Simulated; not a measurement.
# Ac (Fm-3m) as a conductor: channels at the Fermi level, part 2 of 2

Is Ac (Fm-3m) a good ballistic conductor?

unnamed code; plane-wave DFT, LDA, PAW files; ballistic transport by layer matching (Landauer), zero bias.

So far, lead conductance per cell (G₀): step 3 (current along the normal of (100)) 1.51.

### 5. Current along the normal of (111)

The cell is set up so that its first two vectors span the (111) plane. A perfect crystal passes every channel, so the count of right-moving states at the Fermi level is the result.

System of this step: Ac. Symmetry: Fm-3m, No. 225, cubic system. The conventional cell has a = 5.696 Å, b = 5.696 Å, c = 5.696 Å, α = 90.00°, β = 90.00°, γ = 90.00°. Nearest to Ac lie 12 Ac at 4.03 Å. built on the (1 1 1) plane.

Input file input.yaml:

```yaml
crystal:
  lattice:
    - [4.0278295554, 0.0, 0.0]
    - [-2.0139147777, 3.4882027171, 0.0]
    - [2.0139147777, -1.162734239, 3.2887090606]
  atoms:
    - { symbol: Ac, position: [0.0, 0.0, 0.0] }
hamiltonian:
  xc: lda
scf:
  occupations: { method: fermi_dirac, width: 0.1 }
kpoints:
  mp_grid: { grid: [12, 12, 12] }
output:
  transmission:
    leads: [[0, 0]]
    kmesh: [22, 22]
    e_range: [-0.27, 0.27]
    de: 0.036
```

Run with:

```console
> dft run input.yaml --threads 8 --pin off --max-ram 15360MiB --backend cpu --events-out ev --progress --plain --runs-dir out
```

Numbers of over 12 decimals in the logs are rounded to 6 here.

Log:

```text
[...]
Crystal: 1 atoms, lattice volume = 46.206 Å³
Basis set: ecut = 590 eV, 1459 PW (Γ)
Bands: 15, of which v1, the nominal top of the filled ones, is band 11 counted from 1 (10 counted from 0)
Symmetry: 48 space group operations
[...]
k-points: 72 of 1728
[...]
SCF iter   1: F=—  HF=-15676.206204 eV  |F-HF|=—  |Δ(HF+E_count)|=         —  Δρ=7.12e-3  dr2=3.93e-2  ethr=3.10e-3  ⟨swp⟩=8.2  Hψ=7339  notcnv=0
[...]
SCF iter   6: F=-15676.190646 eV  HF=-15676.190646 eV  |F-HF|=5.10e-9  |Δ(HF+E_count)|=   1.44e-7  Δρ=5.54e-6  dr2=2.42e-8  ethr=4.76e-10  ⟨swp⟩=6.2  Hψ=5057  notcnv=0
SCF 1 converged in 6 iterations: F = -15676.190646 eV  dr2 = 2.42e-8
[...]
transmission: 48 of 416 steps passed
transmission: 88 of 416 steps passed
[...]
transmission: 416 of 416 steps passed
SCF converged after 6 iterations
Free energy (F): -15676.190646 eV
[...]
Internal energy: -15676.132034 eV  (E = F + TS)
E sigma→0 (E₀):  -15676.161340 eV
Entropy (-TS):   -0.058612 eV (-58.612 meV/atom)
Fermi energy:    12.038877 eV
[...]
--- Band table (eV; the first three rows and the last of 72) ---
  k-point 0: bands = [... 7 lower, -2.7366, -2.7366, 7.8545, 13.5306, 13.5306, 13.5306, 14.7101, 15.9772]
  k-point 1: bands = [... 7 lower, -2.7475, -2.7475, 8.0606, 13.1869, 13.5976, 13.5976, 15.1132, 15.4938]
  k-point 2: bands = [... 7 lower, -2.7770, -2.7770, 8.6055, 12.7341, 13.7265, 13.7265, 15.1495, 15.1495]
  k-point 71: bands = [... 7 lower, -3.5331, -3.1969, 11.3218, 12.5037, 12.5037, 13.5207, 16.2497, 16.2497]
--- Transmission ---
  basis      : 163 plane waves across, 8 finite elements along
  points     : 52, standing for a mesh of 22 x 22
[...]
crystal 0  : Ac1, at the sites [0, 0], period 3.2887 Å: whole cells are its period
[...]
filled         : 3.9 meV over the level at which it is neutral
    channels       : 1.307851e0 a spin
[...]
slowest decay  : 0.0910 /Å at (0.1364, 0.0000)
```

Elapsed: 37 s, on 8 threads of AMD EPYC 9R45, shared host; peak memory 0.76 GiB; 2.8 min of CPU time.

This step gave:

* free energy: -15676.1906 eV
* energy at zero smearing: -15676.1613 eV
* cell area: 14.05 Å²
* ballistic conductance of the lead: 7.08e14 S/m²
* estimated errors of the lead's conductance: 0, 5.5, 0.4 % (band edges, k-mesh, distance from neutral)
* lead conductance per cell: 1.283 G₀

Per spin. Open channels, zone mean, lead against energy, zero at the Fermi level:

```tsv
energy (eV)	open channels, zone mean, lead
-0.270	0.998
-0.234	1.07
-0.198	1.17
-0.162	1.36
-0.126	1.49
-0.090	1.44
-0.054	1.30
-0.018	1.35
0.018	1.31
0.054	1.20
0.090	1.17
0.126	1.13
0.162	1.07
0.198	1.18
0.234	1.31
0.270	1.43
```

Open channels over k1 and k2. At -0.0180 eV from the Fermi level (the log's summary may quote the solved energy on the other side of it).

Values, 12 rows by 16 columns, each cell a mean:
```
1.00 1.00 1.37 1.65 2.00 1.90 1.45 1.45 1.00 1.00 1.05 1.71 2.00 2.00 1.55 1.00
1.26 1.50 1.55 1.64 1.29 1.42 1.54 1.64 1.25 1.61 1.15 1.94 2.00 2.73 2.16 1.91
1.95 1.92 1.71 1.00 1.00 1.36 1.69 1.00 1.05 1.48 1.62 2.00 2.00 2.17 2.10 2.00
1.82 1.92 1.25 1.60 1.13 0.97 0.57 0.67 0.87 1.00 1.70 1.59 1.93 1.83 1.57 1.67
1.00 1.55 1.68 1.50 1.26 0.42 0.00 0.00 0.10 0.36 1.45 1.23 1.58 1.56 1.05 1.00
1.00 1.25 1.41 1.00 1.00 0.82 0.00 0.00 0.00 0.00 0.42 1.00 1.00 1.41 1.25 1.00
1.00 1.00 1.49 1.80 1.17 1.00 0.55 0.00 0.00 0.00 0.05 0.71 1.00 1.18 2.00 1.27
1.36 1.17 1.31 1.65 1.60 1.69 1.75 0.91 0.36 0.17 0.35 0.94 1.69 1.78 1.50 1.54
2.00 1.90 1.97 2.00 2.00 1.77 1.37 1.07 1.00 0.90 1.36 1.00 1.00 1.18 1.60 2.00
1.87 2.00 2.46 2.46 2.00 1.87 1.52 1.75 1.05 1.18 1.88 1.35 1.12 1.30 1.90 1.47
1.10 1.36 1.92 2.23 2.00 1.42 1.00 1.26 1.25 1.91 1.62 1.64 1.87 1.85 1.46 1.10
1.00 1.00 1.42 2.00 2.00 1.82 1.00 1.00 1.00 1.00 1.09 2.00 2.00 1.49 1.00 1.00
```
Columns: k1 (b1) from -0.5 to 0.455; rows upwards: k2 (b2) from -0.5 to 0.455.

K parallel (0, 0); listed up to 1.5 Å⁻¹. Im kz of the slowest decaying states against energy, zero at the Fermi level:

```tsv
energy (eV)	decay 1 (Å⁻¹)	decay 2 (Å⁻¹)	decay 3 (Å⁻¹)	decay 4 (Å⁻¹)
-0.270	0.255	0.623	0.721	0.874
-0.234	0.250	0.618	0.714	0.869
-0.198	0.245	0.613	0.706	0.864
-0.162	0.240	0.608	0.698	0.860
-0.126	0.235	0.602	0.690	0.855
-0.090	0.230	0.597	0.683	0.850
-0.054	0.224	0.591	0.674	0.845
-0.018	0.218	0.585	0.666	0.840
0.018	0.212	0.580	0.658	0.835
0.054	0.205	0.574	0.649	0.830
0.090	0.198	0.568	0.641	0.825
0.126	0.191	0.562	0.632	0.820
0.162	0.183	0.556	0.623	0.815
0.198	0.175	0.549	0.614	0.810
0.234	0.166	0.543	0.605	0.805
0.270	0.156	0.537	0.595	0.800
```

The ballistic conductance of the lead is 7.1e14 S/m², 1.7 % under the 7.2e14 S/m² of the last finished run, within the error estimates, leads' steps apart, of 7.3 and 5.5 %.

### 6. Sums over the Fermi surface

This step: plane-wave DFT, LDA, PAW files; ballistic transport by layer matching (Landauer), zero bias; Drude sums at 300 K from the states by energy.

Numbers from this step:

```yaml
neutral_level: -0.005550 eV from the run's Fermi level
dos_at_the_fermi_level: 2.206 states/eV a cell
dos_at_the_fermi_level_per_atom: 2.206 states/eV an atom
plasma_energies: 4.576, 4.576, 4.576 eV
r_m_s_fermi_speed: 409648 m/s
resistivity_x_relaxation_time_principal_values: 2.34e-21, 2.34e-21, 2.34e-21 Ω m s
resistivity_x_relaxation_time: 2.34e-21 Ω m s
```

Conductivity over relaxation time, 300 K, Cartesian axes of the cell (S/(m s)):

```
427888000000000000000                     0                     0
                    0 427888000000000000000                     0
                    0                     0 427888000000000000000
```

Density of states, thermal kernel of 300 K against energy, zero at the neutral level; read off at these points:

```tsv
energy (eV)	density of states, thermal kernel of 300 K (states/eV a cell)
-1.50	1.30
-1.40	1.32
-1.35	1.33
-1.25	1.33
-1.20	1.37
-1.10	1.41
-1.00	1.39
-0.95	1.37
-0.85	1.34
-0.75	1.28
-0.70	1.24
-0.60	1.07
-0.55	0.981
-0.45	0.838
-0.35	0.913
-0.30	1.07
-0.20	1.60
-0.10	2.21
-0.05	2.29
0.00	2.21
0.05	1.94
0.10	1.68
0.20	1.60
0.30	1.68
0.35	1.69
0.45	1.77
0.55	1.87
0.60	1.92
0.70	2.00
0.75	1.99
0.85	1.95
0.95	1.91
1.00	1.88
1.10	1.79
1.20	1.51
1.25	1.41
1.35	1.44
1.40	1.48
1.50	1.61
```

The squared plasma energy, xx = yy = zz by chemical potential, zero at the neutral level:

```tsv
chemical potential (eV)	squared plasma energy, xx = yy = zz (eV²)
-1.50	19.2
-1.40	19.8
-1.30	20.1
-1.20	20.1
-1.10	20.2
-1.00	20.2
-0.90	19.9
-0.80	19.1
-0.65	17.1
-0.55	15.6
-0.45	14.2
-0.35	15.5
-0.25	19.6
-0.15	22.5
-0.05	21.8
0.00	20.9
0.05	20.4
0.15	21.4
0.25	24.1
0.35	27.2
0.45	31.0
0.55	35.3
0.65	39.4
0.80	44.0
0.90	45.2
1.00	44.8
1.10	42.8
1.20	39.5
1.30	35.5
1.40	32.1
1.50	28.8
```

The last column is rho x lambda for a spherical Fermi surface alone. Sharvin, by row:

```tsv
run	G per area (S/m²)	0.75 / (G per area) (Ω m²)
hkl100	7.22e14	1.04e-15
hkl110	7.20e14	1.04e-15
hkl111	7.08e14	1.06e-15
```

### 7. Summary of results

* Sharvin conductance along the normal of (100): 7.2e14 S/m²
* Sharvin conductance along the normal of (110): 7.2e14 S/m²
* Sharvin conductance along the normal of (111): 7.1e14 S/m²
* DOS at the Fermi level per atom: 2.21 states/eV an atom
* r.m.s. Fermi speed: 4.1e5 m/s
* resistivity × relaxation time: 2.3e-21 Ω m s

**Reading.** Ac (Fm-3m) conducts ballistically at 0.71 to 0.72×10¹⁵ S/m², below copper's free-electron value, G0 k_F²/4π = 1.14×10¹⁵ S/m² for k_F = 1.36 Å⁻¹. The mean over these directions is 0.72×10¹⁵ S/m²; for a spherical Fermi surface 3/(4 G/A) would give ρλ = 10×10⁻¹⁶ Ω m², and narrow wires want a small ρλ. The best direction conducts 2.0 % more than the worst; with an error estimate of up to 9.2 % on each value, that isn't resolved. This Fermi surface has several sheets, so the spherical formula is a guide alone. A ballistic conductance counts channels; it says nothing of how often electrons scatter. Spin-orbit coupling is left out, which matters for Ac. The program's error estimates for the conductances, leads' steps apart, run from 5.5 to 9.2 %.

[Logs are printed without paths, hosts, clocks, repeated set-up lines and the standing remarks that a program may print on its own settings, such as how far it seeks lower states.]

[Hosts, paths, dates, database ids (printed as entryN), source tags and the programs' standing remarks are cut or masked in the printed files.]
